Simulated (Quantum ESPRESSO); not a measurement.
# AlAs (F-43m): from Born charge to LO-TO splitting

How high does the longitudinal optical mode of AlAs (F-43m) lie, given the transverse one, the Born charge and ε∞?

Main program and level: Quantum ESPRESSO 7.5; DFT LDA, scalar-relativistic, plane waves, PseudoDojo norm-conserving pseudopotentials.

### 1. The relaxed structure

It takes space group F-43m (No. 216, cubic). The conventional cell has a = 5.624 Å, b = 5.624 Å, c = 5.624 Å, α = 90.00°, β = 90.00°, γ = 90.00°. Nearest to Al lie 4 As at 2.44 Å. As has 4 Al at 2.44 Å nearest. Farther neighbours are not listed.

As a file:

```
Al As
1.0
    -2.81205    0.00000    2.81205
     0.00000    2.81205    2.81205
    -2.81205    2.81205    0.00000
Al As
1 1
Direct
  0.00000 0.00000 0.00000
  0.25000 0.25000 0.25000
```

This is the cell after its relaxation at this level of theory, not the database cell from which that began.

### 2. What the response run gave

A linear-response run on the relaxed cell, with the response to an electric field; only its zone-centre results are used. Cutoff 80 Ry, k mesh 12×12×12.

What it wrote:

```text
[banners, grids, parts of the stress and lines that vanish by symmetry left out]
Program PHONON v.7.5
     Reading xml data from directory:

[...]
Exchange-correlation= PW
                           (   1   4   0   0   0   0   0)
[...]
kinetic-energy cut-off    =      80.0000  Ry
     charge density cut-off    =     320.0000  Ry
     convergence threshold     =      1.0E-18
[...]
Exchange-correlation= PW
                           (   1   4   0   0   0   0   0)
[...]
q = (   0.0000000   0.0000000   0.0000000 )
     25 Sym.Ops. (with q -> -q+G )
     G cutoff =  457.7891  (  29003 G-vectors)     FFT grid: ( 45, 45, 45)
     number of k points=    72
[...]
Mode symmetry, T_d (-43m)  point group:
[...]
Dielectric constant
[...]
End of electric fields calculation
          Dielectric constant in cartesian axis
          (       9.454205885       0.000000000       0.000000000 )
          (       0.000000000       9.454205885      -0.000000000 )
          (      -0.000000000      -0.000000000       9.454205885 )
          Effective charges (d Force / dE) in cartesian axis without acoustic sum rule applied (asr)
           atom    1  Al    Mean Z*:        2.13013
      Ex  (        2.13013       -0.00000       -0.00000 )
      Ey  (       -0.00000        2.13013       -0.00000 )
      Ez  (       -0.00000       -0.00000        2.13013 )
           atom    2  As    Mean Z*:       -2.13690
      Ex  (       -2.13690       -0.00000        0.00000 )
      Ey  (       -0.00000       -2.13690        0.00000 )
      Ez  (        0.00000       -0.00000       -2.13690 )
          Effective charges Sum: Mean:       -0.00678
[...]
Effective charges (d Force / dE) in cartesian axis with asr applied:
           atom    1  Al    Mean Z*:        2.13352
[...]
atom    2  As    Mean Z*:       -2.13352
[...]
Representation #   1 modes #   1   2   3
[...]
End of self-consistent calculation
     Convergence has been achieved
     Representation #   2 modes #   4   5   6
[...]
End of self-consistent calculation
     Convergence has been achieved
[...]
Dielectric constant in cartesian axis
          (       9.454205885       0.000000000       0.000000000 )
          (       0.000000000       9.454205885      -0.000000000 )
          (      -0.000000000      -0.000000000       9.454205885 )
          Effective charges (d Force / dE) in cartesian axis without acoustic sum rule applied (asr)
           atom    1  Al    Mean Z*:        2.13013
      Ex  (        2.13013       -0.00000       -0.00000 )
      Ey  (       -0.00000        2.13013       -0.00000 )
      Ez  (       -0.00000       -0.00000        2.13013 )
           atom    2  As    Mean Z*:       -2.13690
      Ex  (       -2.13690       -0.00000        0.00000 )
      Ey  (       -0.00000       -2.13690        0.00000 )
      Ez  (        0.00000       -0.00000       -2.13690 )
          Effective charges Sum: Mean:       -0.00678
[...]
Effective charges (d Force / dE) in cartesian axis with asr applied:
           atom    1  Al    Mean Z*:        2.13352
[...]
atom    2  As    Mean Z*:       -2.13352
[...]
q = (    0.000000000   0.000000000   0.000000000 )
[...]
freq (    1) =       0.122238 [THz] =       4.077409 [cm-1]
     freq (    2) =       0.122238 [THz] =       4.077409 [cm-1]
     freq (    3) =       0.122238 [THz] =       4.077409 [cm-1]
     freq (    4) =      10.759873 [THz] =     358.910740 [cm-1]
     freq (    5) =      10.759873 [THz] =     358.910740 [cm-1]
     freq (    6) =      10.759873 [THz] =     358.910740 [cm-1]
[...]
Mode symmetry, T_d (-43m)  point group:
     freq (   1-   3) =          4.1  [cm-1]   --> T_2  G_15 P_4   I+R
     freq (   4-   6) =        358.9  [cm-1]   --> T_2  G_15 P_4   I+R

   JOB DONE.
```

| quantity | value |
| --- | --- |
| cell volume Ω (Å³) | 44.473 |
| mass of Al (u) | 26.982 |
| mass of As (u) | 74.922 |
| Born charge of Al, raw (e) | 2.130 |
| Born charge of As, raw (e) | -2.137 |
| ε∞ | 9.454 |
| ω(TO) after the sum rule (cm⁻¹) | 358.9 |

### 3. The calculation

The charges must sum to zero over the cell; taking off their mean, -0.003 e, leaves Z* = 2.133 e on Al. In the polar mode Al moves against As, so the reduced mass is μ = 26.98 × 74.92 / 101.90 = 19.837 u.

A longitudinal wave builds up a field that adds to the restoring force: ω(LO)² = ω(TO)² + 4π Z*² / (μ Ω ε∞), in Hartree atomic units. With μ = 36161 electron masses and Ω = 300.12 bohr³ the second term is 5.5748e-07 Ha², or 26853 cm⁻² (1 Ha = 219474.6 cm⁻¹).

So ω(LO) = √(128809 + 26853) = 394.5 cm⁻¹, and by the Lyddane-Sachs-Teller relation ε₀ = ε∞ (ω(LO)/ω(TO))² = 11.43.

### 4. Check against the program

The analysis program adds the same non-analytic term to the full matrix, here for q along (1 0 0).

What it wrote:

```text
[banner, memory and clock lines left out]
Program DYNMAT v.7.5

     Reading Dynamical Matrix from file g.dyn
     ...Force constants read
     ...epsilon and Z* read

     Polarizability (A^3 units)
     multiply by 0.261913 for Clausius-Mossotti correction
        29.920175    0.000000   -0.000000
         0.000000   29.920175   -0.000000
         0.000000   -0.000000   29.920175

     IR activities are in (D/A)^2/amu units

# mode   [cm-1]    [THz]      IR
    1     -0.00   -0.0000    0.0000
    2      0.00    0.0000    0.0000
    3      0.00    0.0000    0.0000
    4    358.90   10.7595    5.2939
    5    358.90   10.7595    5.2939
    6    394.54   11.8280    5.2939
```

ε₀ comes from the program's run without a direction of q.

| quantity | by hand | program |
| --- | --- | --- |
| ω(LO) (cm⁻¹) | 394.5 | 394.5 |
| ε₀ | 11.43 | 11.43 |

### 5. Outcome

```json
{"TO mode": "358.9 cm⁻¹", "LO mode": "394.5 cm⁻¹", "static dielectric constant": "11.43"}
```

The LO mode of AlAs (F-43m) lies at 395 cm⁻¹, 36 cm⁻¹ above the TO mode; the formula meets the program within 0.1 cm⁻¹, as it must for a cubic crystal with one polar mode. ω(LO)² − ω(TO)² goes with Z*²/ε∞: an error of 5 % in ε∞ would move the LO mode by 1.6 cm⁻¹, and semilocal functionals tend to overestimate ε∞. These are harmonic values at zero temperature, at the volume of this functional, for the structure held cubic; stability elsewhere in the zone is no part of this calculation.

Wall times in the study that this comes from, which may hold more runs than are used here (LDA, AlAs, 2 atoms, k-mesh 12×12×12, cutoff 80 Ry), on shared hosts:

| program | run | hardware | runs | wall time |
| --- | --- | --- | --- | --- |
| Quantum ESPRESSO's pw.x | SCF | 4 MPI ranks of Arm Neoverse N1 | 1 | 32 s |
| Quantum ESPRESSO's ph.x | phonons by linear response | 4 MPI ranks of Arm Neoverse N1 | 1 | 12 min |
| Quantum ESPRESSO's dynmat.x | zone-centre modes, IR and Raman | 1 thread of Arm Neoverse N1 | 2 | 0.47 to 0.49 s each |

Each time is that of one step. Some steps read the files of earlier runs, which need not all be listed here.

[Host names and launcher messages were left out of these logs when they were recorded.]

[Logs are printed without paths, hosts, clocks, repeated set-up lines and the standing remarks that a program may print on its own settings, such as how far it seeks lower states.]

[Hosts, paths, dates, database ids (printed as entryN), source tags and the programs' standing remarks are cut or masked in the printed files.]
